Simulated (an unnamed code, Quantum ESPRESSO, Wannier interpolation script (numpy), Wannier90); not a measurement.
# CrO2: anomalous Hall and Nernst conductivities from Wannier functions, part 3 of 3

Aim: the intrinsic anomalous Hall and Nernst conductivities of CrO2, and how far they are converged.

Quantum ESPRESSO and Wannier90; PBE, plane waves, spinors with spin–orbit coupling; Wannier interpolation.

So far. Step 2 (SCF on spinors): The run ends ferromagnetic, in the typed pattern.

### Step 9. Interpolation on dense meshes

Level of this step: Wannier interpolation of PBE plane-wave DFT on spinors with spin-orbit coupling, PseudoDojo norm-conserving fully relativistic potentials; rigid bands, intrinsic parts; majority spin along the axis (Wannier interpolation script (numpy)).

Now the model is summed over the zone. Several meshes show the convergence; the finer ones use the symmetry of the state to skip equivalent points.

A script takes Wannier90's subspace and gauge as they are, with no iterations of its own, and reads the exact spin matrices. Pairs of states closer than 0.02 eV are damped in the spin and orbital sums (the key broadening serves the optics alone). Meshes are rounded to multiples of the Wannier mesh, and the results are averaged over the point group, which imposes its zeros and equalities. Vectors are given as (σ_yz, σ_zx, σ_xy). The axis is that of the majority spin, which the programs print as a positive magnetization (up less down electrons); the magnetic moment of electrons points against their spin, so papers that count along it give the other sign.

Input file berry.in:

```
seed = w
model = wannier90
reduce_mesh = true
fermi_energy = 10.85597
temperature = 300
threads = 8
electrons = 36
moments = 1.752 0.000 0.000  1.752 -0.000 -0.000  -0.081 -0.000 0.000  -0.081 0.000 0.000  -0.081 -0.000 0.000  -0.081 0.000 0.000
meshes = 24 24 32  48 48 64  75 75 100
outer_window = -9.13 36.06
frozen_window = -9.13 12.86
broadening = 0.1
plane = -0.5 -0.0 -0.5  1 0 0  0 0 1
plane_points = 61
node_window = 0.2
node_mesh = 10
```

Launch:

```bash
python berry.py berry.in
```

The log of the run:

```text
Wannier interpolation of Berry-phase quantities

 bands 86, functions 56, k-points 36 (3 3 4), neighbours 6
 states in the outer window: 80 to 85; frozen: 40 to 44
 subspace: Omega_I = 28.6419 A^2 [...]; least singular value of the projections 2.45e-01; [...]; share on the trial orbitals 0.9933
 total spread 32.5051 A^2
   n      centre (A)                     spread (A^2)
   1    0.0000    0.0000    0.0000     1.7614
   2    0.0000    0.0000    0.0000     1.7614
   3    0.0000    0.0000    0.0000     0.5296
   4    0.0000    0.0000    0.0000     0.5296
   5    0.0000    0.0000    0.0000     0.5030
   6    0.0000    0.0000    0.0000     0.5030
[...]
sums are averaged over 8 operations of the point group (4 with time reversal)
 Fermi level of the model for 36 electrons at 300 K: 10.8383 eV (-18 meV from the typed one)
 model ready after 19 s

 anomalous Hall conductivity at the Fermi level (S/cm)
   mesh            T = 0: yz          zx          xy    |  T: yz          zx          xy       seconds   points summed
   24   24   32         71.5         0.0         0.0  |        68.7         0.0         0.0      20.9     18432
   48   48   64         88.5         0.0         0.0  |       471.4         0.0         0.0      29.2     26244
   75   75  100        111.9         0.0         0.0  |       206.4         0.0         0.0      86.8     79092
 mesh 24 24 32: spin Hall z:xy x:yz y:zx      -5.8     -32.0      -1.5; orbital    -522.2    -418.6    -391.7; Nernst   0.038   0.000   0.000
 mesh 48 48 64: spin Hall z:xy x:yz y:zx      -5.8     -55.4      -1.5; orbital    -517.0    -419.3    -405.3; Nernst   2.820   0.000   0.000
 mesh 75 75 100: spin Hall z:xy x:yz y:zx      -5.9     -45.6      -1.5; orbital    -518.2    -418.1    -400.8; Nernst   0.192   0.000   0.000
 largest part removed by the averaging on the shifted mesh 24 24 32 (noise of model and mesh): ahc 0, shc 0, ohc 4

 at the Fermi level, T = 300 K: states below 36.000, density of states 1.170 /eV a cell
 anomalous Nernst conductivity yz zx xy (A/(m K)):     0.192     0.000     0.000
 plasma energies xx yy zz (eV):    2.113    2.115    1.953
 spin moment of the model (muB):    3.999    0.000    0.000
 orbital moment about the atoms (muB):  -0.0596   0.0000   0.0000
 spin Hall conductivity ((hbar/e) S/cm); rows current, columns field
   x         0.0        0.0        0.0
             0.0        0.0      -45.6
             0.0       45.4        0.0
   y         0.0        0.0       -0.2
             0.0        0.0        0.0
            -1.5        0.0        0.0
   z         0.0       -5.9        0.0
             4.9        0.0        0.0
             0.0        0.0        0.0
 orbital (atom-centred) Hall conductivity ((hbar/e) S/cm); rows current, columns field
   x         0.0        0.0        0.0
             0.0        0.0     -418.1
             0.0      401.5        0.0
   y         0.0        0.0      414.9
             0.0        0.0        0.0
          -400.8        0.0        0.0
   z         0.0     -518.2        0.0
           520.3        0.0        0.0
             0.0        0.0        0.0
[...]
curvature map on 61 x 61 points: largest |Omega| x y z (A^2)       21.7        0.0       26.1

 touching points of neighbouring bands within 0.2 eV: 5 found (6 s; the search isn't exhaustive)
    k (fractional)              lower band  E-EF (eV)  Chern number
   0.0000   0.5000   0.1638       35      -0.088 line or unresolved
   0.5000   0.0000   0.2267       35      -0.106 line or unresolved
  -0.4747  -0.5000  -0.5000       37       0.054 line or unresolved
   0.4816  -0.5000   0.5000       35      -0.193 line or unresolved
   0.0000   0.0490   0.5000       35       0.031 line or unresolved

 done after 175 s
```

Wall time 2.9 min (8 threads of Arm Neoverse V1, shared host); peak memory 0.59 GiB.

The model follows the run's bands within 1.5 eV of the Fermi energy to 2.4 meV r.m.s. and 23 meV at worst, inside the 50 and 400 meV that were set as limits.

On the meshes from coarse to fine the Hall conductivity along the spin axis at 300 K reads 69, 471 and 206 S/cm. The last step changes it by about 128 %, so the sum is not converged.

On the meshes from coarse to fine the spin Hall component x:yz at 300 K reads -32, -55 and -46 (hbar/e) S/cm. The last step changes it by about 21 %, so the sum is not converged.

T = 300 K, mesh [75, 75, 100]. The anomalous Hall conductivity, yz by shift of the Fermi energy, zero at the neutral filling:

| shift of the Fermi energy (eV) | anomalous Hall conductivity, yz (S/cm) |
| --- | --- |
| -1.50 | 120 |
| -1.40 | 234 |
| -1.30 | 253 |
| -1.20 | 141 |
| -1.10 | 26.3 |
| -1.00 | 96.7 |
| -0.90 | 222 |
| -0.80 | 273 |
| -0.65 | 5.5 |
| -0.55 | 3.8 |
| -0.45 | 10 |
| -0.35 | 42.4 |
| -0.25 | 62.3 |
| -0.15 | 52.5 |
| -0.05 | 182 |
| 0.00 | 206 |
| 0.05 | 162 |
| 0.15 | 117 |
| 0.25 | 107 |
| 0.35 | 85.4 |
| 0.45 | 71.4 |
| 0.55 | 50.9 |
| 0.65 | 74.9 |
| 0.80 | 67.8 |
| 0.90 | -6.6 |
| 1.00 | -20.6 |
| 1.10 | -13.7 |
| 1.20 | -19 |
| 1.30 | -63.8 |
| 1.40 | -116 |
| 1.50 | -171 |

T = 300 K, mesh [75, 75, 100]. The spin Hall conductivity, x:yz by shift of the Fermi energy, zero at the neutral filling:

shift of the Fermi energy (eV), spin Hall conductivity, x:yz ((hbar/e) S/cm) and a bar from the least value:
```
    -1.50        -45 ###############
    -1.40        -86 ######
    -1.30       -101 ###
    -1.20        -63 ###########
    -1.10        -27 ####################
    -1.00        -42 ################
    -0.90        -88 ######
    -0.80       -113 
    -0.65         -2 #########################
    -0.55         18 ##############################
    -0.45          6 ###########################
    -0.35        -13 #######################
    -0.25        -18 ######################
    -0.15        -17 ######################
    -0.05        -43 ################
     0.00        -46 ###############
     0.05        -39 #################
     0.15        -33 ##################
     0.25        -33 ##################
     0.35        -30 ###################
     0.45        -22 #####################
     0.55        -23 #####################
     0.65        -35 ##################
     0.80        -29 ###################
     0.90        -10 #######################
     1.00        -10 ########################
     1.10         -9 ########################
     1.20        -10 ########################
     1.30        -23 #####################
     1.40        -44 ################
     1.50        -61 ############
```

The orbital current is built from atom-centred L of all projected shells; its size, and at times its sign, hang on that choice and on the model.

T = 300 K, mesh [75, 75, 100]. Orbital Hall conductivity, x:yz against shift of the Fermi energy, zero at the neutral filling:

| shift of the Fermi energy (eV) | orbital Hall conductivity, x:yz ((hbar/e) S/cm) |
| --- | --- |
| -1.50 | -1435 |
| -1.35 | -1333 |
| -1.20 | -646 |
| -1.05 | -276 |
| -0.95 | -111 |
| -0.80 | 743 |
| -0.65 | 1272 |
| -0.50 | 456 |
| -0.35 | -149 |
| -0.20 | -549 |
| -0.05 | -467 |
| 0.00 | -418 |
| 0.05 | -404 |
| 0.20 | -436 |
| 0.35 | -561 |
| 0.50 | -1450 |
| 0.65 | -797 |
| 0.80 | -563 |
| 0.95 | -474 |
| 1.05 | -395 |
| 1.20 | -300 |
| 1.35 | -71.2 |
| 1.50 | 518 |

Sign(Ω) log10(1 + |Ω|/Å²), Ω along x of the filled states over k along [1.0, 0.0, 0.0] and k along [0.0, 0.0, 1.0].

Ten even steps from '_' (-0.60) to '@' (0.32), each cell a mean:
```
**********************--__::++++::__--**********************
********************======++****++======********************
************************************************************
************************************************************
********++++++++****************************++++++++********
++++++++++++======++********************++======++++++++++++
============================****============================
++++****++++++********************************++++++****++++
####%%@@##****************************************##@@%%####
####%%@@********************************************@@%%####
######%%********************++++********************%%######
######%%********************++++********************%%######
####%%@@********************************************@@%%####
####%%@@##****************************************##@@%%####
++++****++++++********************************++++++****++++
============================****============================
++++++++++++======++********************++======++++++++++++
********++++++++****************************++++++++********
************************************************************
************************************************************
********************======++****++======********************
**********************--__::++++::__--**********************
```
Columns: k along [1.0, 0.0, 0.0] from -0.5 to 0.5; rows upwards: k along [0.0, 0.0, 1.0] from -0.5 to 0.5.

Touching points found near the Fermi energy:

| k1 | k2 | k3 | lower band of the model | E - EF (eV) | Chern number (0: line or unresolved) |
| --- | --- | --- | --- | --- | --- |
| 0 | 0.5 | 0.1638 | 35 | -0.088 | 0 |
| 0.5 | 0 | 0.2267 | 35 | -0.106 | 0 |
| -0.4747 | -0.5 | -0.5 | 37 | 0.054 | 0 |
| 0.4816 | -0.5 | 0.5 | 35 | -0.193 | 0 |
| 0 | 0.049 | 0.5 | 35 | 0.031 | 0 |

Lorentzian half width 0.1 eV; sound only where both levels lie in the frozen window. The interband conductivity by photon energy:

| photon energy (eV) | Re xx (S/cm) | Re yy (S/cm) | Re zz (S/cm) | Re yz (S/cm) | Im yz (S/cm) |
| --- | --- | --- | --- | --- | --- |
| 0.0000 | 1000 | 989 | 481 | 48 | 0 |
| 0.2500 | 1580 | 1578 | 717 | 25 | 23 |
| 0.5000 | 1410 | 1408 | 1057 | 7 | 23 |
| 0.7500 | 1345 | 1346 | 1510 | 3 | 16 |
| 1.0000 | 1695 | 1695 | 2275 | -11 | 17 |
| 1.2500 | 1372 | 1371 | 1825 | -2 | -4 |
| 1.5000 | 922 | 922 | 910 | 6 | -1 |
| 1.7500 | 896 | 896 | 570 | 8 | 2 |
| 2.0000 | 1358 | 1358 | 518 | 12 | 1 |
| 2.2500 | 1995 | 1993 | 802 | 24 | 8 |
| 2.5000 | 2544 | 2544 | 1378 | 19 | 21 |
| 2.7500 | 2682 | 2682 | 2161 | 23 | 31 |
| 3.0000 | 3811 | 3812 | 3230 | -3 | 60 |
| 3.2500 | 3938 | 3935 | 3350 | -27 | 43 |
| 3.5000 | 3963 | 3963 | 3876 | -36 | 33 |
| 3.7500 | 4269 | 4270 | 4961 | -47 | 23 |
| 4.0000 | 3891 | 3890 | 5399 | -46 | -5 |
| 4.2500 | 3933 | 3933 | 5172 | -35 | -7 |
| 4.5000 | 3772 | 3773 | 4717 | -29 | -16 |
| 4.7500 | 3654 | 3653 | 4075 | -18 | -12 |
| 5.0000 | 4126 | 4125 | 3843 | -29 | -3 |
| 5.2500 | 4349 | 4348 | 3999 | -27 | -29 |
| 5.5000 | 4333 | 4336 | 4406 | -15 | -22 |
| 5.7500 | 4714 | 4714 | 4824 | -15 | -26 |
| 6.0000 | 4902 | 4902 | 5165 | -8 | -28 |

### Step 10. Spin Hall conductivity by postw90

postw90 gives one component by its own formula, as a check of size and sign.

Input file w.win:

```
(the same file with)
berry = true
berry_task = shc
shc_method = qiao
berry_kmesh = 18 18 24
shc_alpha = 3
shc_beta = 1
shc_gamma = 2
kubo_adpt_smr = false
kubo_smr_fixed_en_width = 0.05
fermi_energy_min = 9.8560
fermi_energy_max = 11.8560
fermi_energy_step = 0.1
```

Launch:

```bash
OMP_NUM_THREADS=1 mpirun -n 8 postw90.x w > shc.out
```

The log of the run:

```text
[excerpt: banners, tables of k-points and intermediate centres left out]
                                    SYSTEM
                                    ------
                              Lattice Vectors (Ang)
                    a_1     4.421000   0.000000   0.000000
                    a_2     0.000000   4.421000   0.000000
                    a_3     0.000000   0.000000   2.917000
                   Unit Cell Volume:      57.01347  (Ang^3)
                        Reciprocal-Space Vectors (Ang^-1)
                    b_1     1.421214   0.000000   0.000000
                    b_2     0.000000   1.421214   0.000000
                    b_3     0.000000   0.000000   2.153989
 *----------------------------------------------------------------------------*
 |   Site       Fractional Coordinate          Cartesian Coordinate (Ang)     |
 +----------------------------------------------------------------------------+
 | cr   1   0.00000   0.00000   0.00000   |    0.00000   0.00000   0.00000    |
 | cr   2   0.50000   0.50000   0.50000   |    2.21050   2.21050   1.45850    |
 | o    1   0.30100   0.30100   0.00000   |    1.33072   1.33072   0.00000    |
 | o    2   0.19900   0.80100   0.50000   |    0.87978   3.54122   1.45850    |
 | o    3   0.69900   0.69900   0.00000   |    3.09028   3.09028   0.00000    |
 | o    4   0.80100   0.19900   0.50000   |    3.54122   0.87978   1.45850    |
 *----------------------------------------------------------------------------*
 *-------------------------------- POSTW90 -----------------------------------*
 |  Number of Wannier Functions               :                56             |
 |  Number of electrons per state             :                 1             |
 |  Scissor shift applied to conduction bands :             0.000             |
[... cut ...]
 +----------------------------------------------------------------------------+
 | Completeness relation is fully satisfied [Eq. (B1), PRB 56, 12847 (1997)]  |
 +----------------------------------------------------------------------------+
 |                  b_k Vectors (Ang^-1) and Weights (Ang^2)                  |
 |                  ----------------------------------------                  |
 |            No.         b_k(x)      b_k(y)      b_k(z)        w_b           |
 |            ---        --------------------------------     --------        |
 +----------------------------------------------------------------------------+
 |                           b_k Directions (Ang^-1)                          |
 |                           -----------------------                          |
 |            No.           x           y           z                         |
 |            ---        --------------------------------                     |
 +----------------------------------------------------------------------------+
 Reading restart information from file w.chk :
 written on   at 01:00:50 ... done
 Reading overlaps from w.mmn in get_AA_R
 Reading spin matrices from w.spn in get_SS_R : Created
 Reading spin matrices from w.spn in get_SHC_R : Created
 Reading overlaps from w.mmn in get_SHC_R
 Properties calculated in module  b e r r y
   * Spin Hall Conductivity
     Qiao's SHC (Phys.Rev.B 98.214402)
     Fermi energy scan
 Calculation started
   k-points       wall      diff
 Interpolation grid: 18 18 24
 Using fixed smearing
       fixed smearing width    0.050 eV
 Output data files related to Spin Hall conductivity:
   * w-shc-fermiscan.dat
 All done: postw90 exiting
[key lines of the parts left out:]
|  Fermi energy     :      21 steps from    9.856 to   11.856 eV             |
```

The component asked for, y:zx, has its spin off the axis of the moments.

T = 0 K, mesh [18, 18, 24]. Table of spin Hall conductivity, y:zx by shift of the Fermi energy, zero at the Fermi energy typed for the model:

| shift of the Fermi energy (eV) | spin Hall conductivity, y:zx ((hbar/e) S/cm) |
| --- | --- |
| -1.000 | -20.7 |
| -0.900 | -13 |
| -0.800 | 5.3 |
| -0.700 | 17.2 |
| -0.600 | 1.2 |
| -0.500 | -7.7 |
| -0.400 | -7.2 |
| -0.300 | -7 |
| -0.200 | -5.8 |
| -0.100 | -1.2 |
| 0.000 | 1 |
| 0.100 | 1.2 |
| 0.200 | 2.2 |
| 0.300 | 4.1 |
| 0.400 | 5.4 |
| 0.500 | 8.8 |
| 0.600 | 8.4 |
| 0.700 | 7 |
| 0.800 | -0.9 |
| 0.900 | -28.9 |
| 1.000 | -2.4 |

The scan is centred on the Fermi energy typed for the model. At zero temperature and on this coarse mesh it is a rough check: at zero shift it gives 1, and the dense sum at 300 K gave -1.5 for this component. The two also damp close pairs of states differently (0.05 and 0.02 eV), which matters where spin–orbit splittings are that small.

### Step 11. Summary of results

```json
{"state": "ferromagnetic", "anomalous Hall conductivity at 300 K (yz, zx, xy)": "206, 0, 0 S/cm", "anomalous Nernst conductivity at 300 K": "0.19, 0, 0 A/(m K), in doubt", "spin Hall conductivity x:yz (spin:current,field) at 300 K": "-46 (hbar/e) S/cm", "Wannier functions": "56, miss along the path 2.4 meV r.m.s. near the Fermi energy"}
```

At 300 K the intrinsic Hall conductivity along the spin axis is 206 S/cm (in doubt, see below). The spin Hall conductivity x:yz is -46 (hbar/e) S/cm (in doubt, see below). Within ±1.0 eV this spin Hall component is largest in size, about -113, with the Fermi energy shifted by -0.80 eV, and it changes sign in that range; away from zero shift the mesh wasn't checked. In doubt: the Hall value (not converged in the mesh), the Nernst value (not converged in the mesh) and the spin Hall value (not converged in the mesh). A shift of the Fermi energy by ±0.1 eV moves the largest component between 93.6 and 206 S/cm, so doping, disorder or another functional can change it much. The curvature on the map reaches about 22 Å². In the results only the spin Hall component with the spin along the moments is given; where spin–orbit splittings are small, it also hangs on the damping of close pairs (0.02 eV here). Only the intrinsic part is computed; wherever there are carriers, scattering adds side-jump and skew parts of either sign. The typed magnetic state was kept; it was not shown to be the lowest, and a real sample may order otherwise. Without a Hubbard U, semilocal functionals describe the d shells of such compounds poorly.

[Logs and program files are shortened in this print: banners, set-up blocks, solver, clock and traceback lines can be left out without a mark of their own.]

[Logs are printed without paths, hosts, clocks, repeated set-up lines and the standing remarks that a program may print on its own settings, such as how far it seeks lower states.]

[Hosts, paths, dates, database ids (printed as entryN), source tags and the programs' standing remarks are cut or masked in the printed files.]

[Where a cell is said to come from a database of computed structures, the database is the Materials Project.]

[Lattice constants of own cells that a recipe calls measured were typed without a cited source.]

[This study's Quantum ESPRESSO runs used version 7.5.]
